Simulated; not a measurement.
Computed results, one entry a study.

```
! title: Lattice dynamics of KVF3 (Pm-3m)
! method: DFT PBEsol, scalar-relativistic, plane waves, PAW; PAW set soft_1
! program: unnamed code
! settings of one run: cutoff 420 eV, 8×8×8 k-mesh, Gaussian occupations, smearing width 0.02 eV, collinear spin, PAW set soft 1, starting moments 0 0 2.34 -2.34 0 0 0 0 0 0 μB
! cost: 1 run, 28 min in all on 4 threads of Arm Neoverse V1, shared host (the runs of this entry)
! notes: The run is spin-polarised, with a total moment of 0.00 μB a cell (absolute 5.83). The magnetic order is imposed (antiferromagnetic, q = (0.5, 0.5, 0.5), in the reciprocal basis of the primitive cell) and the runs use its cell of 10 atoms, a multiple of the chemical cell, so that Γ here also holds zone-boundary modes of the chemical cell; it can lower the symmetry of the database entry. The magnetic state is the one that the run reached from its starting moments; a lower one was not ruled out. In this run the field response is not settled by the k meshes in reach, so its dielectric tensor, Born charges and longitudinal modes are rough. [rest of the remark cut]
! space group (within 0.01 Å): Pm-3m
! volume per atom: 13.7 Å³
! gap on the k-mesh: 1.28 eV
! highest optical mode at the zone centre (no LO-TO term): 530 cm⁻¹
! top of the zone-centre spectrum with the field: 556 cm⁻¹
! lowest optical zone-centre mode: -13.4 cm⁻¹
! mean high-frequency dielectric constant: 2.92
! largest Born charge (third of the trace): 2.15 e
! imaginary modes at Γ (the only wavevector solved): yes
! net magnetic moment of the cell as run: 0 μB
CELL_PARAMETERS angstrom
4.09049 4.09049 0.00000
4.09049 0.00000 4.09049
4.09049 0.00000 -4.09049
ATOMIC_POSITIONS crystal
K 0.00000 0.00000 0.00000
K 0.00000 0.50000 0.50000
V 0.50000 0.25000 0.75000
V 0.50000 0.75000 0.25000
F 0.50000 0.00000 0.00000
F 0.50000 0.50000 0.50000
F 0.50000 0.00000 0.50000
F 0.50000 0.50000 0.00000
F 0.00000 0.50000 0.00000
F 0.00000 0.00000 0.50000
```

[Logs are printed without paths, hosts, clocks, repeated set-up lines and the standing remarks that a program may print on its own settings, such as how far it seeks lower states.]

[Hosts, paths, dates, database ids (printed as entryN), source tags and the programs' standing remarks are cut or masked in the printed files.]
